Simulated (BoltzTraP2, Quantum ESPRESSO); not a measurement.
# Carriers in AlAs, part 2 of 4

Aim: where do the bands of AlAs have their extrema, how heavy are electrons and holes, and what Seebeck coefficient follows?

Quantum ESPRESSO 7.5; DFT PBE, scalar-relativistic, plane waves, PseudoDojo norm-conserving pseudopotentials.

So far, gap on the ground-state mesh (eV): step 2 (a first look on a coarse mesh) 1.44.

### Step 3. Ground state

The self-consistent density of the unstrained cell, on which its band runs build.

scf.in

```
&CONTROL
  calculation = 'scf'
  prefix      = 'x'
  outdir      = './tmp'
  pseudo_dir  = './pseudo'
  tprnfor     = .true.
  tstress     = .true.
/
&SYSTEM
  ibrav       = 0
  nat         = 2
  ntyp        = 2
  ecutwfc     = 84.0
  occupations = 'fixed'
  nbnd        = 11
/
&ELECTRONS
  conv_thr         = 1.0d-12
  mixing_beta      = 0.7
  electron_maxstep = 100
/
ATOMIC_SPECIES
 Al     26.9815  Al.upf
 As     74.9216  As.upf
CELL_PARAMETERS angstrom
     0.000000000    2.830400000    2.830400000
     2.830400000    0.000000000    2.830400000
     2.830400000    2.830400000    0.000000000
ATOMIC_POSITIONS crystal
 Al     0.000000000   0.000000000   0.000000000
 As     0.750000000   0.750000000   0.750000000
K_POINTS automatic
 8 8 8 0 0 0
```

Run with:

```
> OMP_NUM_THREADS=1 mpirun -n 8 pw.x -nk 8 -in scf.in > scf.out
```

The program printed:

```text
[banner, memory and clock lines left out]
Program PWSCF v.7.5

     Message from routine setup:
     using ibrav=0 with symmetry is DISCOURAGED, use correct ibrav instead

     G-vector sticks info

     bravais-lattice index     =            0
     lattice parameter (alat)  =       7.5642  a.u.
     unit-cell volume          =     306.0343 (a.u.)^3
     number of atoms/cell      =            2
     number of atomic types    =            2
     number of electrons       =        18.00
     number of Kohn-Sham states=           11
     kinetic-energy cutoff     =      84.0000  Ry
     charge density cutoff     =     336.0000  Ry
     scf convergence threshold =      1.0E-12
     mixing beta               =       0.7000
     number of iterations used =            8  plain     mixing
     Exchange-correlation= PBE
                           (   1   4   3   4   0   0   0)

     celldm(1)=   7.564177  celldm(2)=   0.000000  celldm(3)=   0.000000
     celldm(4)=   0.000000  celldm(5)=   0.000000  celldm(6)=   0.000000

     crystal axes: (cart. coord. in units of alat)
               a(1) = (   0.000000   0.707107   0.707107 )
               a(2) = (   0.707107   0.000000   0.707107 )
               a(3) = (   0.707107   0.707107   0.000000 )

     reciprocal axes: (cart. coord. in units 2 pi/alat)
               b(1) = ( -0.707107  0.707107  0.707107 )
               b(2) = (  0.707107 -0.707107  0.707107 )
               b(3) = (  0.707107  0.707107 -0.707107 )

     PseudoPot. # 1 for Al read from file:
     ./pseudo/Al.upf
     Pseudo is Norm-conserving + core correction, Zval =  3.0
     Using radial grid of 1876 points,  6 beta functions with:
                l(1) =   0
                l(2) =   0
                l(3) =   1
                l(4) =   1
                l(5) =   2
                l(6) =   2

     PseudoPot. # 2 for As read from file:
     ./pseudo/As.upf
     Pseudo is Norm-conserving + core correction, Zval = 15.0
     Using radial grid of 1358 points,  6 beta functions with:
                l(1) =   0
                l(2) =   0
                l(3) =   1
                l(4) =   1
                l(5) =   2
                l(6) =   2

     atomic species   valence    mass     pseudopotential
     Al                3.00    26.98150     Al( 1.00)
     As               15.00    74.92160     As( 1.00)

     24 Sym. Ops. (no inversion) found

   Cartesian axes

     site n.     atom                  positions (alat units)
         1        Al     tau(   1) = (   0.0000000   0.0000000   0.0000000  )
         2        As     tau(   2) = (   1.0606602   1.0606602   1.0606602  )

     number of k points=    29
                       cart. coord. in units 2pi/alat
        k(    1) = (   0.0000000   0.0000000   0.0000000), wk =   0.0039062
        k(    2) = (   0.0883883   0.0883883  -0.0883883), wk =   0.0312500
        k(    3) = (   0.1767767   0.1767767  -0.1767767), wk =   0.0312500
        k(    4) = (   0.2651650   0.2651650  -0.2651650), wk =   0.0312500
        k(    5) = (  -0.3535534  -0.3535534   0.3535534), wk =   0.0156250
        k(    6) = (   0.1767767   0.0000000   0.0000000), wk =   0.0234375
        k(    7) = (   0.2651650   0.0883883  -0.0883883), wk =   0.0937500
        k(    8) = (   0.3535534   0.1767767  -0.1767767), wk =   0.0937500
        k(    9) = (  -0.2651650  -0.4419417   0.4419417), wk =   0.0937500
        k(   10) = (  -0.1767767  -0.3535534   0.3535534), wk =   0.0937500
        k(   11) = (  -0.0883883  -0.2651650   0.2651650), wk =   0.0937500
        k(   12) = (   0.0000000  -0.1767767   0.1767767), wk =   0.0468750
        k(   13) = (   0.3535534   0.0000000   0.0000000), wk =   0.0234375
        k(   14) = (   0.4419417   0.0883883  -0.0883883), wk =   0.0937500
        k(   15) = (  -0.1767767  -0.5303301   0.5303301), wk =   0.0937500
        k(   16) = (  -0.0883883  -0.4419417   0.4419417), wk =   0.0937500
[...]
k(   22) = (   0.3535534   0.1767767   0.0000000), wk =   0.0937500
        k(   23) = (  -0.2651650  -0.4419417   0.6187184), wk =   0.1875000
        k(   24) = (  -0.1767767  -0.3535534   0.5303301), wk =   0.0937500
        k(   25) = (  -0.1767767  -0.5303301   0.7071068), wk =   0.0937500
        k(   26) = (  -0.0883883  -0.4419417   0.6187184), wk =   0.1875000
        k(   27) = (   0.0000000  -0.3535534   0.5303301), wk =   0.0937500
        k(   28) = (  -0.7071068   0.1767767  -0.0000000), wk =   0.0468750
        k(   29) = (  -0.7071068   0.3535534   0.0000000), wk =   0.0234375

     Dense  grid:    31879 G-vectors     FFT dimensions: (  45,  45,  45)

     Initial potential from superposition of free atoms

     starting charge      17.9973, renormalised to      18.0000
     Starting wfcs are   13 randomized atomic wfcs

     per-process dynamical memory:    25.8 Mb

     Self-consistent Calculation

     iteration #  1     ecut=    84.00 Ry     beta= 0.70
     Davidson diagonalization with overlap
     ethr =  1.00E-02,  avg # of iterations =  3.4

     Threshold (ethr) on eigenvalues was too large:
     Diagonalizing with lowered threshold

     Davidson diagonalization with overlap
     ethr =  3.44E-04,  avg # of iterations =  3.0

     total energy              =    -216.82926141 Ry
     estimated scf accuracy    <       0.06364534 Ry

     iteration #  2     ecut=    84.00 Ry     beta= 0.70
     Davidson diagonalization with overlap
     ethr =  3.54E-04,  avg # of iterations =  2.0

     total energy              =    -216.83846959 Ry
     estimated scf accuracy    <       0.00613360 Ry

     iteration #  3     ecut=    84.00 Ry     beta= 0.70
     Davidson diagonalization with overlap
     ethr =  3.41E-05,  avg # of iterations =  2.9

     total energy              =    -216.83963867 Ry
     estimated scf accuracy    <       0.00034419 Ry

     iteration #  4     ecut=    84.00 Ry     beta= 0.70
     Davidson diagonalization with overlap
     ethr =  1.91E-06,  avg # of iterations =  4.8

     total energy              =    -216.83966133 Ry
     estimated scf accuracy    <       0.00001587 Ry

     iteration #  5     ecut=    84.00 Ry     beta= 0.70
     Davidson diagonalization with overlap
     ethr =  8.82E-08,  avg # of iterations =  2.6

     total energy              =    -216.83966594 Ry
     estimated scf accuracy    <       0.00000096 Ry

     iteration #  6     ecut=    84.00 Ry     beta= 0.70
     Davidson diagonalization with overlap
     ethr =  5.32E-09,  avg # of iterations =  2.2

     total energy              =    -216.83966605 Ry
     estimated scf accuracy    <       0.00000008 Ry

     iteration #  7     ecut=    84.00 Ry     beta= 0.70
     Davidson diagonalization with overlap
     ethr =  4.22E-10,  avg # of iterations =  3.6

     total energy              =    -216.83966608 Ry
     estimated scf accuracy    <       0.00000002 Ry

     iteration #  8     ecut=    84.00 Ry     beta= 0.70
     Davidson diagonalization with overlap
     ethr =  1.34E-10,  avg # of iterations =  2.0

     total energy              =    -216.83966609 Ry
     estimated scf accuracy    <          1.6E-10 Ry

     iteration #  9     ecut=    84.00 Ry     beta= 0.70
     Davidson diagonalization with overlap
     ethr =  9.11E-13,  avg # of iterations =  4.4

     total energy              =    -216.83966609 Ry
     estimated scf accuracy    <          4.6E-11 Ry

     iteration # 10     ecut=    84.00 Ry     beta= 0.70
     Davidson diagonalization with overlap
     ethr =  2.54E-13,  avg # of iterations =  2.0

     End of self-consistent calculation

          k = 0.0000 0.0000 0.0000 (  3943 PWs)   bands (ev):

   -27.9588 -27.9588 -27.9588 -27.9475 -27.9475  -5.3694   6.5003   6.5003
     6.5003   8.5462  10.7973

          k = 0.0884 0.0884-0.0884 (  3945 PWs)   bands (ev):

   -27.9587 -27.9586 -27.9586 -27.9475 -27.9475  -5.2168   5.0741   6.3395
     6.3395   9.2931  11.0795

          k = 0.1768 0.1768-0.1768 (  3966 PWs)   bands (ev):

   -27.9586 -27.9583 -27.9583 -27.9474 -27.9474  -4.7934   3.1168   6.0220
     6.0220   9.1176  11.4209

          k = 0.2652 0.2652-0.2652 (  3954 PWs)   bands (ev):

   -27.9585 -27.9580 -27.9580 -27.9473 -27.9473  -4.2460   1.5697   5.7685
     5.7685   8.7740  11.3063

          k =-0.3536-0.3536 0.3536 (  3996 PWs)   bands (ev):

   -27.9584 -27.9579 -27.9579 -27.9473 -27.9473  -3.9536   0.9349   5.6763
     5.6763   8.6444  11.1897

          k = 0.1768 0.0000 0.0000 (  3947 PWs)   bands (ev):

   -27.9589 -27.9585 -27.9585 -27.9476 -27.9474  -5.1656   5.1206   6.0022
     6.0022   9.9606  10.1557

          k = 0.2652 0.0884-0.0884 (  3965 PWs)   bands (ev):

   -27.9589 -27.9582 -27.9582 -27.9476 -27.9473  -4.8301   3.6229   5.6173
     5.6555   9.8536  10.6438

          k = 0.3536 0.1768-0.1768 (  3984 PWs)   bands (ev):

   -27.9587 -27.9580 -27.9578 -27.9476 -27.9472  -4.3099   2.0520   5.1821
     5.3954   9.5654  11.0569

          k =-0.2652-0.4419 0.4419 (  3979 PWs)   bands (ev):

   -27.9584 -27.9579 -27.9577 -27.9474 -27.9472  -3.8930   1.1198   4.8037
     5.4064   9.4268  10.9802

          k =-0.1768-0.3536 0.3536 (  3967 PWs)   bands (ev):

   -27.9584 -27.9579 -27.9578 -27.9473 -27.9473  -3.9947   1.3314   4.6635
     5.6388   9.5308  11.1264

          k =-0.0884-0.2652 0.2652 (  3971 PWs)   bands (ev):

   -27.9585 -27.9581 -27.9580 -27.9475 -27.9473  -4.4956   2.5353   4.8370
     6.0112   9.8297  11.5500

          k = 0.0000-0.1768 0.1768 (  3973 PWs)   bands (ev):

   -27.9587 -27.9585 -27.9583 -27.9475 -27.9474  -4.9725   4.0536   5.4458
     6.3361   9.9454  10.9616

          k = 0.3536 0.0000 0.0000 (  3976 PWs)   bands (ev):

   -27.9592 -27.9578 -27.9578 -27.9478 -27.9471  -4.5947   3.2902   5.1593
     5.1593   9.0913  10.2783

          k = 0.4419 0.0884-0.0884 (  3986 PWs)   bands (ev):

   -27.9591 -27.9575 -27.9575 -27.9478 -27.9469  -4.1558   2.2731   4.5416
     4.8884   9.0237  10.2752

          k =-0.1768-0.5303 0.5303 (  3983 PWs)   bands (ev):

   -27.9588 -27.9575 -27.9573 -27.9477 -27.9470  -3.7239   1.4594   3.7748
     4.8871   9.0671  11.6762

          k =-0.0884-0.4419 0.4419 (  3979 PWs)   bands (ev):

   -27.9584 -27.9578 -27.9575 -27.9475 -27.9472  -3.6618   1.3821   3.3589
     5.1529   9.3595  12.3926

          k = 0.0000-0.3536 0.3536 (  3955 PWs)   bands (ev):

[...]
k = 0.5303-0.0000 0.0000 (  3988 PWs)   bands (ev):

[...]
k =-0.0884-0.6187 0.6187 (  3990 PWs)   bands (ev):

[...]
k = 0.0000-0.5303 0.5303 (  3995 PWs)   bands (ev):

[...]
k =-0.7071 0.0000 0.0000 (  3984 PWs)   bands (ev):

[...]
k = 0.3536 0.1768 0.0000 (  3978 PWs)   bands (ev):

   -27.9589 -27.9579 -27.9578 -27.9477 -27.9471  -4.4393   2.7390   4.5492
     5.5255  10.1023  10.7781

          k =-0.2652-0.4419 0.6187 (  3980 PWs)   bands (ev):

   -27.9586 -27.9578 -27.9575 -27.9476 -27.9471  -3.9467   1.7256   3.9644
     5.1438  10.1860  10.9674

          k =-0.1768-0.3536 0.5303 (  3974 PWs)   bands (ev):

   -27.9584 -27.9579 -27.9574 -27.9475 -27.9472  -3.6923   1.2457   3.8137
     4.9605  10.1743  10.7528

          k =-0.1768-0.5303 0.7071 (  3979 PWs)   bands (ev):

   -27.9591 -27.9574 -27.9572 -27.9478 -27.9469  -3.7546   1.6899   3.9480
     4.4642   9.3117  10.2226

          k =-0.0884-0.4419 0.6187 (  3987 PWs)   bands (ev):

   -27.9587 -27.9577 -27.9570 -27.9477 -27.9470  -3.4814   1.3998   3.2994
     4.3005   9.7200  11.6199

          k = 0.0000-0.3536 0.5303 (  3987 PWs)   bands (ev):

   -27.9584 -27.9580 -27.9572 -27.9476 -27.9471  -3.5789   1.5196   3.1548
     4.6170  10.1757  11.7820

          k =-0.7071 0.1768-0.0000 (  3982 PWs)   bands (ev):

   -27.9592 -27.9572 -27.9569 -27.9479 -27.9468  -3.3902   1.2255   3.8096
     3.9637   9.0017   9.9087

          k =-0.7071 0.3536 0.0000 (  3996 PWs)   bands (ev):

   -27.9584 -27.9580 -27.9569 -27.9477 -27.9470  -3.3742   1.4191   3.3264
     3.6795  10.8318  12.1487

     highest occupied, lowest unoccupied level (ev):     6.5003    7.9396

!    total energy              =    -216.83966609 Ry
     estimated scf accuracy    <          1.7E-13 Ry

     The total energy is the sum of the following terms:
     one-electron contribution =    -135.00582474 Ry
     hartree contribution      =      74.91365533 Ry
     xc contribution           =     -49.70877064 Ry
     ewald contribution        =    -107.03872604 Ry

     convergence has been achieved in  10 iterations

     Forces acting on atoms (cartesian axes, Ry/au):

     atom    1 type  1   force =     0.00000000    0.00000000   -0.00000000
     atom    2 type  2   force =     0.00000000   -0.00000000    0.00000000

     Total force =     0.000000     Total SCF correction =     0.000000

     Computing stress (Cartesian axis) and pressure

          total   stress  (Ry/bohr**3)                   (kbar)     P=       25.65
   0.00017438  -0.00000000   0.00000000           25.65       -0.00        0.00
  -0.00000000   0.00017438   0.00000000           -0.00       25.65        0.00
  -0.00000000   0.00000000   0.00017438           -0.00        0.00       25.65

     XML data file, charge density, pseudopotentials, collected wavefunctions
```

The job ended after 14 s (8 MPI ranks of Arm Neoverse N1, shared host; peak memory 0.08 GiB; 96 s of CPU time).

Numbers from this step:

| Quantity | Value |
| --- | --- |
| free energy | -2950.2540 eV |
| energy per atom | -1475.1270 eV |
| pressure | 2.565 GPa |
| gap on the ground-state mesh | 1.439 eV |

At this level the gap is 1.44 eV on the k-mesh of the self-consistent run, which can miss the band edges.

(Continued in part 3 of 4.)

[Launcher and loader lines and one remark on files are left out of these logs.]

[Logs are printed without paths, hosts, clocks, repeated set-up lines and the standing remarks that a program may print on its own settings, such as how far it seeks lower states.]

[Hosts, paths, dates, database ids (printed as entryN), source tags and the programs' standing remarks are cut or masked in the printed files.]
